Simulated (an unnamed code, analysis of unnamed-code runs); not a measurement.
**The hydrogen interstitial H_i (4-fold void) in YPO4 (I4_1/amd) at charge −1**

How does the lattice of YPO4 (I4_1/amd) respond to H_i (4-fold void) at charge −1, and which states lie at the filling edge? The model is a cell of 48 host atoms with 1 H put in.

Calculated with the unnamed code; plane-wave PAW DFT, LDA; relaxation and single points of a defect supercell at fixed charge in a uniform background.

### Step 1. Starting point

The cell holds 49 atoms: 8 Y, 8 P, 32 O and 1 H. Cell: a = 9.052 Å, b = 9.052 Å, c = 9.634 Å, α = 57.9°, β = 57.9°, γ = 64.3°. It derives from YPO4 (space group I4_1/amd). Nearest the centre at fractional (0.839, 0.286, 0.911): H49 at 0.00 Å, O17 at 1.92 Å, O40 at 1.92 Å, O28 at 1.92 Å, O35 at 1.92 Å, Y8 at 2.29 Å, Y1 at 2.29 Å, O44 at 2.73 Å. The cell carries charge −1.

Coordinates:

```xyz
49
Lattice="0.0000 6.8120 5.9613 6.8120 0.0000 5.9613 6.8120 6.8120 0.0000" Properties=species:S:1:pos:R:3 pbc="T T T"
Y     0.0000    0.0000    0.0000
Y     3.4060    3.4060    2.9807
Y     6.8120    6.8120    5.9613
Y    10.2180   10.2180    8.9420
Y    10.2180    6.8120    4.4710
Y     6.8120    3.4060    7.4517
Y     3.4060    6.8120    4.4710
Y     6.8120   10.2180    7.4517
P     6.8120    3.4060    4.4710
P    10.2180    6.8120    7.4517
P     6.8120   10.2180    4.4710
P     3.4060    6.8120    7.4517
P     3.4060    3.4060    0.0000
P     6.8120    6.8120    2.9807
P     3.4060    3.4060    5.9613
P     6.8120    6.8120    8.9420
O     6.8120    5.6115    2.0204
O    10.2180    9.0175    5.0011
O     6.8120    5.6115    7.9817
O     3.4060    9.0175    5.0011
O    11.4185    6.8120    6.4914
O     1.2005    3.4060    3.5107
O     4.6065    6.8120    6.4914
O     8.0125   10.2180    9.4721
O     5.6115    3.4060    3.5107
O     9.0175    6.8120    6.4914
O    12.4235   10.2180    9.4721
O     2.2055    6.8120    6.4914
O    10.2180    4.6065    5.0011
O     6.8120    8.0125    2.0204
O     3.4060    4.6065    5.0011
O     6.8120    8.0125    7.9817
O     9.0175    3.4060    6.9216
O     5.6115    6.8120    3.9409
O     9.0175   10.2180    6.9216
O     5.6115    6.8120    9.9022
O     3.4060    1.2005    2.4506
O     6.8120    4.6065    5.4312
O    10.2180    8.0125    8.4119
O     6.8120   11.4185    5.4312
O     6.8120    2.2055    5.4312
O     3.4060    5.6115    2.4506
O     6.8120    9.0175    5.4312
O    10.2180   12.4235    8.4119
O     8.0125    6.8120    3.9409
O     4.6065    3.4060    6.9216
O     8.0125    6.8120    9.9022
O     4.6065   10.2180    6.9216
H     8.1507   11.9210    6.7065
```

The host's dielectric constants go in as inputs: (3.21, 3.21, 3.63) for the electrons alone, (8.66, 8.66, 9.87) with the ions, from a response run on this crystal (DFPT, PBEsol) at that run's own cell.

The cell's shortest repeat is 9.1 Å.

### Step 2. Geometry, LDA

Each atom starts 0.03 Å or so off its site in a random direction: a symmetric start keeps its symmetry, and would miss off-centre moves and Jahn–Teller distortions. Forces are taken at the zone centre alone. The cell holds 1 electron more than the neutral one, with a uniform background that keeps it neutral on the whole.

qm1.relax_smeared/input.yaml

```yaml
crystal:
  lattice:
    - [0.0, 6.81200322, 5.96132021]
    - [6.81200322, 0.0, 5.96132021]
    - [6.81200322, 6.81200322, 0.0]
  atoms:
    - { symbol: "Y", position: [0.0, 0.0, 0.0] }
    - { symbol: "Y", position: [0.25, 0.25, 0.25] }
    - { symbol: "Y", position: [0.5, 0.5, 0.5] }
    - { symbol: "Y", position: [0.75, 0.75, 0.75] }
    - { symbol: "Y", position: [0.125, 0.625, 0.875] }
    - { symbol: "Y", position: [0.375, 0.875, 0.125] }
    - { symbol: "Y", position: [0.625, 0.125, 0.375] }
    - { symbol: "Y", position: [0.875, 0.375, 0.625] }
    - { symbol: P, position: [0.125, 0.625, 0.375] }
    - { symbol: P, position: [0.375, 0.875, 0.625] }
    - { symbol: P, position: [0.625, 0.125, 0.875] }
    - { symbol: P, position: [0.875, 0.375, 0.125] }
    - { symbol: P, position: [0.0, 0.0, 0.5] }
    - { symbol: P, position: [0.25, 0.25, 0.75] }
    - { symbol: P, position: [0.5, 0.5, 0.0] }
    - { symbol: P, position: [0.75, 0.75, 0.25] }
    - { symbol: O, position: [0.08134623, 0.25757404, 0.74242596] }
    - { symbol: O, position: [0.33134623, 0.50757404, 0.99242596] }
    - { symbol: O, position: [0.58134623, 0.75757404, 0.24242596] }
    - { symbol: O, position: [0.83134623, 0.00757404, 0.49242596] }
    - { symbol: O, position: [0.20634623, 0.88257404, 0.79365377] }
    - { symbol: O, position: [0.45634623, 0.13257404, 0.04365377] }
    - { symbol: O, position: [0.70634623, 0.38257404, 0.29365377] }
    - { symbol: O, position: [0.95634623, 0.63257404, 0.54365377] }
    - { symbol: O, position: [0.13257404, 0.45634623, 0.36742596] }
    - { symbol: O, position: [0.38257404, 0.70634623, 0.61742596] }
    - { symbol: O, position: [0.63257404, 0.95634623, 0.86742596] }
    - { symbol: O, position: [0.88257404, 0.20634623, 0.11742596] }
    - { symbol: O, position: [0.00757404, 0.83134623, 0.66865377] }
    - { symbol: O, position: [0.25757404, 0.08134623, 0.91865377] }
    - { symbol: O, position: [0.50757404, 0.33134623, 0.16865377] }
    - { symbol: O, position: [0.75757404, 0.58134623, 0.41865377] }
    - { symbol: O, position: [0.16865377, 0.99242596, 0.33134623] }
    - { symbol: O, position: [0.41865377, 0.24242596, 0.58134623] }
    - { symbol: O, position: [0.66865377, 0.49242596, 0.83134623] }
    - { symbol: O, position: [0.91865377, 0.74242596, 0.08134623] }
    - { symbol: O, position: [0.04365377, 0.36742596, 0.13257404] }
    - { symbol: O, position: [0.29365377, 0.61742596, 0.38257404] }
    - { symbol: O, position: [0.54365377, 0.86742596, 0.63257404] }
    - { symbol: O, position: [0.79365377, 0.11742596, 0.88257404] }
    - { symbol: O, position: [0.11742596, 0.79365377, 0.20634623] }
    - { symbol: O, position: [0.36742596, 0.04365377, 0.45634623] }
    - { symbol: O, position: [0.61742596, 0.29365377, 0.70634623] }
    - { symbol: O, position: [0.86742596, 0.54365377, 0.95634623] }
    - { symbol: O, position: [0.24242596, 0.41865377, 0.75757404] }
    - { symbol: O, position: [0.49242596, 0.66865377, 0.00757404] }
    - { symbol: O, position: [0.74242596, 0.91865377, 0.25757404] }
    - { symbol: O, position: [0.99242596, 0.16865377, 0.50757404] }
  supercell: [1, 1, 1]
  defects:
    - { interstitial: { symbol: H, position: [0.839241, 0.285759, 0.910759] } }
total_charge: -1
basis:
  ecutwfc: 420
  xc_grid: 2
hamiltonian:
  xc: lda
kpoints:
  mp_grid: { grid: [1, 1, 1] }
scf:
  occupations: { method: fermi_dirac, width: 0.01 }
  max_iter: 80
output:
  forces: true
  charged_corrections: { epsilon: [3.21, 3.21, 3.63], static_epsilon: [8.66, 8.66, 9.87] }
relax:
  f_tol: 0.01
  max_steps: 80
  random_displacement: { amplitude: 0.03, seed: 2759 }
checkpoint:
  write: "../qm1.relax_smeared.run"
  compress: false
  write_wavefunctions: true
  write_every: 100000
```

Launch:

```bash
dft run input.yaml --threads 4 --pin off --max-ram 7536MiB --backend cpu --events-out ev --progress --plain --runs-dir out
```

Numbers of over 12 decimals in the logs are rounded to 6 here.

The log of the run:

```text
[... repeated set-up lines and file paths are left out, and long positions are rounded to six places ...]
Engine: dft, aarch64-unknown-linux-gnu
Pseudopotentials: kind: paw
Pseudopotential: Y, paw, valence charge 11, recommended cutoff 420 eV (normal), Y.paw
Pseudopotential: P, paw, valence charge 5, recommended cutoff 420 eV (normal), P.paw
Pseudopotential: O, paw, valence charge 6, recommended cutoff 420 eV (normal), O.paw
Pseudopotential: H, paw, valence charge 1, recommended cutoff 420 eV (normal), H.paw
Functional definition: SPW92
  exchange = slater_x
  correlation = pw_c
Crystal: 49 atoms, lattice volume = 553.251 Å³
Basis set: ecut = 420 eV, 10759 PW (Γ), exchange–correlation on 128×128×144 points (8 copies of the dense FFT grid, shifted against one another)
Bands: 210, of which v1, the nominal top of the filled ones, is band 161 counted from 1 (160 counted from 0)
Symmetry: 1 space group operations
k-points: 1
Non-local potential: Y, projectors of the file, l = 0: 3, l = 1: 2, l = 2: 2, l = 3: 1
Non-local potential: P, projectors of the file, l = 0: 2, l = 1: 2, l = 2: 2
Non-local potential: O, projectors of the file, l = 0: 2, l = 1: 2, l = 2: 1
Non-local potential: H, projectors of the file, l = 0: 2, l = 1: 1
PAW form: soft (Blöchl's): semilocal exchange-correlation on the pseudo side does not see the compensation charge
PAW frozen core: Y, regenerated for the run's functional, and the local potential with it (the file was generated under x = pbe(κ = 0.804, μ = 0.219515), c = pbe(β = 0.066725))
PAW frozen core: P, regenerated for the run's functional, and the local potential with it (the file was generated under x = pbe(κ = 0.804, μ = 0.219515), c = pbe(β = 0.066725))
PAW frozen core: O, regenerated for the run's functional, and the local potential with it (the file was generated under x = pbe(κ = 0.804, μ = 0.219515), c = pbe(β = 0.066725))
PAW one-centre angular grid: Y, 590 points (default); XC on 64 Gauss nodes
PAW one-centre angular grid: P, 110 points (default); XC on 64 Gauss nodes
PAW one-centre angular grid: O, 110 points (default); XC on 64 Gauss nodes
PAW one-centre angular grid: H, 110 points (default); XC on 64 Gauss nodes
Initial density: superposition of atomic densities (neutral atoms scaled as one to the charged cell's electrons: chi_scale 0, normalization atom), corrected by the library's trained network
Initial wavefunctions: pseudopotential atomic-orbital guess
Functional: x = slater, c = lda
SCF iter   1: F=—  HF=-53613.955343 eV  |F-HF|=—  |Δ(HF+E_count)|=         —  Δρ=3.11e-2  dr2=7.72e0  ethr=1.77e-3  ⟨swp⟩=8.0  Hψ=1049  notcnv=0  defer=12
preconditioner: auto → Resta (q_TF=auto, 2.493 Å⁻¹)  ε∞=3.7  [insulator: Δε(μ)=2.882 eV  Ē_g=16.677 eV  σ=0.010 eV  W_gap=1.00  n_scr=152 (ndim 8)  ℏωp=27.6 eV  f_vac=0.028  D(μ)=0.00/eV (n_scr^D=0)  ε∞_Penn≈3.7]
SCF iter   2: F=—  HF=-53611.904981 eV  |F-HF|=—  |Δ(HF+E_count)|=    2.05e0  Δρ=9.80e-3  dr2=7.88e-1  ethr=1.77e-3  ⟨swp⟩=2.0  Hψ=343  notcnv=0  defer=44
SCF iter   3: F=—  HF=-53611.693182 eV  |F-HF|=—  |Δ(HF+E_count)|=   2.12e-1  Δρ=3.92e-3  dr2=8.54e-2  ethr=2.45e-4  ⟨swp⟩=4.0  Hψ=379  notcnv=0  defer=44
SCF iter   4: F=—  HF=-53611.674054 eV  |F-HF|=—  |Δ(HF+E_count)|=   1.91e-2  Δρ=1.94e-3  dr2=1.55e-2  ethr=2.65e-5  ⟨swp⟩=3.0  Hψ=230  notcnv=0  defer=44
SCF iter   5: F=—  HF=-53611.671372 eV  |F-HF|=—  |Δ(HF+E_count)|=   2.68e-3  Δρ=7.15e-4  dr2=4.10e-3  ethr=4.81e-6  ⟨swp⟩=3.0  Hψ=275  notcnv=0  defer=44
SCF iter   6: F=—  HF=-53611.670647 eV  |F-HF|=—  |Δ(HF+E_count)|=   7.25e-4  Δρ=2.30e-4  dr2=2.64e-4  ethr=1.27e-6  ⟨swp⟩=3.0  Hψ=271  notcnv=0  defer=44
SCF iter   7: F=—  HF=-53611.671896 eV  |F-HF|=—  |Δ(HF+E_count)|=   1.25e-3  Δρ=8.70e-5  dr2=6.62e-5  ethr=8.19e-8  ⟨swp⟩=3.0  Hψ=317  notcnv=0  defer=44
SCF iter   8: F=—  HF=-53611.671887 eV  |F-HF|=—  |Δ(HF+E_count)|=   9.51e-6  Δρ=2.55e-5  dr2=2.87e-6  ethr=2.06e-8  ⟨swp⟩=3.0  Hψ=248  notcnv=0  defer=44
SCF iter   9: F=-53611.671885 eV  HF=-53611.671887 eV  |F-HF|=1.08e-6  |Δ(HF+E_count)|=   8.50e-8  Δρ=1.30e-5  dr2=1.40e-6  ethr=7.76e-10  ⟨swp⟩=6.0  Hψ=624  notcnv=0
SCF 1 converged in 9 iterations: F = -53611.671885 eV  dr2 = 1.40e-6
  greatest PAW one-centre occupation: 0.993 electrons in one spin orbital (limit 2), on the Y atom at site 1 (counted from 0), in its partial waves of l = 0
relax step   1: F+E_penalty+E_count = -53611.67188545 eV  Δ(F+E_penalty+E_count) = +0.000e0 eV  max|allowed force component| = 3.170e0 eV/Å  Δτ_max = 0.0000 Å  (9 SCF iters, dr2 threshold 2.50e-6 eV, accepted)
[... the SCF cycles and remarks between the steps are left out from here to the last step ...]
relax step   2: F+E_penalty+E_count = -53613.74657970 eV  Δ(F+E_penalty+E_count) = -2.075e0 eV  max|allowed force component| = 1.958e0 eV/Å  Δτ_max = 0.1949 Å  (6 SCF iters, dr2 threshold 1.00e-4 eV, accepted)
relax step   3: F+E_penalty+E_count = -53614.31338037 eV  Δ(F+E_penalty+E_count) = -5.668e-1 eV  max|allowed force component| = 8.546e-1 eV/Å  Δτ_max = 0.1939 Å  (6 SCF iters, dr2 threshold 1.00e-4 eV, accepted)
relax step   4: F+E_penalty+E_count = -53614.35461948 eV  Δ(F+E_penalty+E_count) = -4.124e-2 eV  max|allowed force component| = 5.797e-1 eV/Å  Δτ_max = 0.2000 Å  (6 SCF iters, dr2 threshold 1.00e-4 eV, accepted)
relax step   5: F+E_penalty+E_count = -53614.44139192 eV  Δ(F+E_penalty+E_count) = -8.677e-2 eV  max|allowed force component| = 7.387e-1 eV/Å  Δτ_max = 0.2000 Å  (5 SCF iters, dr2 threshold 6.40e-5 eV, accepted)
relax step   6: F+E_penalty+E_count = -53614.51763017 eV  Δ(F+E_penalty+E_count) = -7.624e-2 eV  max|allowed force component| = 4.699e-2 eV/Å  Δτ_max = 0.1301 Å  (5 SCF iters, dr2 threshold 1.00e-4 eV, accepted)
relax step   7: F+E_penalty+E_count = -53614.51763167 eV  Δ(F+E_penalty+E_count) = -1.496e-6 eV  max|allowed force component| = 4.736e-2 eV/Å  Δτ_max = 0.0000 Å  (4 SCF iters, accepted)
relax step   8: F+E_penalty+E_count = -53614.51866143 eV  Δ(F+E_penalty+E_count) = -1.030e-3 eV  max|allowed force component| = 2.353e-2 eV/Å  Δτ_max = 0.0073 Å  (6 SCF iters, dr2 threshold 1.40e-7 eV, accepted)
relax step   9: F+E_penalty+E_count = -53614.51872820 eV  Δ(F+E_penalty+E_count) = -6.677e-5 eV  max|allowed force component| = 1.022e-3 eV/Å  Δτ_max = 0.0018 Å  (4 SCF iters, dr2 threshold 1.37e-7 eV, accepted)
iter 1 solved again at ethr=3.02e-11 eV; its pass at ethr=3.10e-3 eV (dr2=9.72e-8 eV) is discarded
SCF iter   1: F=—  HF=-53614.518728 eV  |F-HF|=—  |Δ(HF+E_count)|=         —  Δρ=4.79e-6  dr2=9.71e-8  ethr=3.02e-11  ⟨swp⟩=1.0  Hψ=585  notcnv=0  defer=44
SCF iter   2: F=-53614.518728 eV  HF=-53614.518728 eV  |F-HF|=6.96e-9  |Δ(HF+E_count)|=   8.01e-9  Δρ=2.62e-6  dr2=3.60e-8  ethr=3.02e-11  ⟨swp⟩=3.0  Hψ=472  notcnv=0
SCF 10 converged in 2 iterations: F = -53614.518728 eV  dr2 = 3.60e-8
relax step  10: F+E_penalty+E_count = -53614.51872821 eV  Δ(F+E_penalty+E_count) = -8.833e-9 eV  max|allowed force component| = 9.730e-4 eV/Å  Δτ_max = 0.0000 Å  (2 SCF iters, accepted)
NSCF: frozen V_eff on 1 k-points
the band table was solved once a step of the walk had ended and its energy, with any forces and stress, was formed, with the checks that follow a solve (986 applications of the Hamiltonian). They found nothing against the state; [...]
SCF converged after 2 iterations
Free energy (F): -53614.518728 eV
Harris-Foulkes:  -53614.518728 eV  (|F-HF|=6.96e-9)
Internal energy: -53614.518728 eV  (E = F + TS)
E sigma→0 (E₀):  -53614.518728 eV
Fermi energy:    11.093539 eV
--- Per-component energies (eV) ---
  E_band       = -1107.400135
  E_kinetic    = 8795.963898
  E_local      = -16626.498687  (includes V_loc(G=0)·N_el)
  E_nonlocal   = 2289.703517
  E_hartree    = 5650.266777
  E_xc         = -4247.464411
  E_vxc        = -5143.285763  (∫ρ·V_xc dr)
  E_paw        = -30846.683907  (= ΣΔE_a)
  E_vpaw       = -1723.897386  (= ΣTr[D̂ρ^β])
  E_aug_tail   = 0.080970  (compensation charges beyond the density's cutoff)
  E_ewald      = -18636.563871
  E_core_change = 6.676986  (= ΣΔE_core)
  E_smearing   = -0.000000  (= −TS)
  E_closure    = 0.000000  (closes the sum)
  E_deformation_potential = -16.977077  (in the stress; not in F)
  Σ components = -53614.518728   (vs F -53614.518728, Δ=0.00e0)
--- Forces (eV/Å), atoms counted from 1 ---
  atom   1  Y     -0.00020696     0.00088794    -0.00020008
  atom   2  Y      0.00032966     0.00005359     0.00069014
  [... 5 atoms left out ...]
  atom   8  Y      0.00002846    -0.00044327     0.00064495
  [... 3 atoms left out ...]
  atom  12  P     -0.00002470     0.00002129     0.00023416
  [... 4 atoms left out ...]
  atom  17  O      0.00014887     0.00020414     0.00006989
  [... 10 atoms left out ...]
  atom  28  O      0.00012981    -0.00020766    -0.00014846
  [... 2 atoms left out ...]
  atom  31  O     -0.00043225    -0.00021624    -0.00013583
  [... 3 atoms left out ...]
  atom  35  O      0.00054291     0.00014985    -0.00055951
  [... 4 atoms left out ...]
  atom  40  O      0.00058518     0.00012853    -0.00004608
  [... 3 atoms left out ...]
  atom  44  O     -0.00018578     0.00016114    -0.00003760
  [... 4 atoms left out ...]
  atom  49  H      0.00081789     0.00022499    -0.00008001
  max |Σ_I F_I| component: 9.03e-5 eV/Å
--- Charged-cell corrections in eV (Makov–Payne, q = -1.000 e, ε = [8.660, 8.660, 9.870]) ---
  F (periodic)     = -53614.518728  (uncorrected; the corrections below are reported, never added to it)
  E_corr1          = +0.280005  (monopole, q²α_M/2ε̄L, of the cell on which ε is isotropic)
  F Makov-Payne    = -53614.238723  (F + E_corr1; no measured alignment; for a localised charge, not one spread in a band: unchecked)
  no potential alignment in this run, which stands beside a crystal: run the host's input off dft write-host-input, and read the two finished runs by dft place-levels (neither reads a slab, a wire or a sheet, whose cell leaves a vacuum)
--- Band table (eV) ---
  k-point 0: bands = ["-32.6025", "-32.5903", "-32.5875", "-32.5770", [... 202 left out ...] "16.5671", "16.7065", "16.7659", "16.8263"]
--- Relaxed structure (10 steps of the walk, 10 accepted, 0 SCFs on fresh bases) ---
  F+E_penalty+E_count = -53614.51872821 eV   max|allowed force component| = 9.730e-4 eV/Å
  atoms:
    - { symbol: Y, position: [-0.010902, 0.021444, -0.010373] }
    - { symbol: Y, position: [0.249852, 0.250775, 0.252417] }
    [... 5 atoms left out ...]
    - { symbol: Y, position: [0.875761, 0.364714, 0.646336] }
    [... 3 atoms left out ...]
    - { symbol: P, position: [0.879153, 0.373011, 0.130614] }
    [... 4 atoms left out ...]
    - { symbol: O, position: [0.125771, 0.242312, 0.701724] }
    [... 10 atoms left out ...]
    - { symbol: O, position: [0.898998, 0.190662, 0.142894] }
    [... 2 atoms left out ...]
    - { symbol: O, position: [0.512827, 0.333347, 0.160502] }
    [... 3 atoms left out ...]
    - { symbol: O, position: [0.643395, 0.517981, 0.815564] }
    [... 4 atoms left out ...]
    - { symbol: O, position: [0.806142, 0.076792, 0.867189] }
    [... 3 atoms left out ...]
    - { symbol: O, position: [0.869270, 0.535588, 0.958275] }
    [... 4 atoms left out ...]
    - { symbol: H, position: [0.845994, 0.279485, 0.904408] }
```

Elapsed: 26 s, on 4 threads of Arm Neoverse V1, shared host; peak memory 0.72 GiB; 91 s of CPU time.

Relaxation path:

```csv
step,energy less that of the first step (eV),largest force component (eV/Å)
1,0.0000,3.1703
2,-2.0747,1.9577
3,-2.6415,0.8546
4,-2.6827,0.5797
5,-2.7695,0.7387
6,-2.8457,0.0470
7,-2.8457,0.0474
8,-2.8468,0.0235
9,-2.8468,0.0010
10,-2.8468,0.0010
```

The atoms that moved most (Å, from the sites as typed, ahead of the random displacement, the mean shift of all atoms taken out):

```csv
atom,dx,dy,dz,length
O40,-0.381,-0.023,-0.171,0.418
O17,-0.381,0.022,0.171,0.418
O28,0.067,0.282,0.001,0.290
O35,0.067,-0.282,-0.001,0.290
O27,-0.019,-0.201,-0.127,0.239
O34,-0.018,0.201,0.127,0.238
Y1,0.076,-0.148,0.060,0.177
Y8,0.076,0.148,-0.060,0.176
```

The largest force component ends at 0.0010 eV/Å, within the tolerance of 0.01 eV/Å. The energy fell by 2.85 eV, counted from the randomly displaced start.

Neighbours of H49 at the end:

```csv
atom,distance (Å)
Y1,2.067
Y8,2.068
O35,2.242
O28,2.242
O17,2.244
O40,2.244
O31,2.740
O44,2.740
```

(Part 1 of 2 ends here.)

[Logs are printed without paths, hosts, clocks, repeated set-up lines and the standing remarks that a program may print on its own settings, such as how far it seeks lower states.]

[Hosts, paths, dates, database ids (printed as entryN), source tags and the programs' standing remarks are cut or masked in the printed files.]

[A defect's name tells the site on which it was built; relaxed atoms can leave that site.]

[For some hosts the program warned that the k-mesh of the response run may be too coarse for force constants and the static dielectric constant; such warnings are not shown here.]
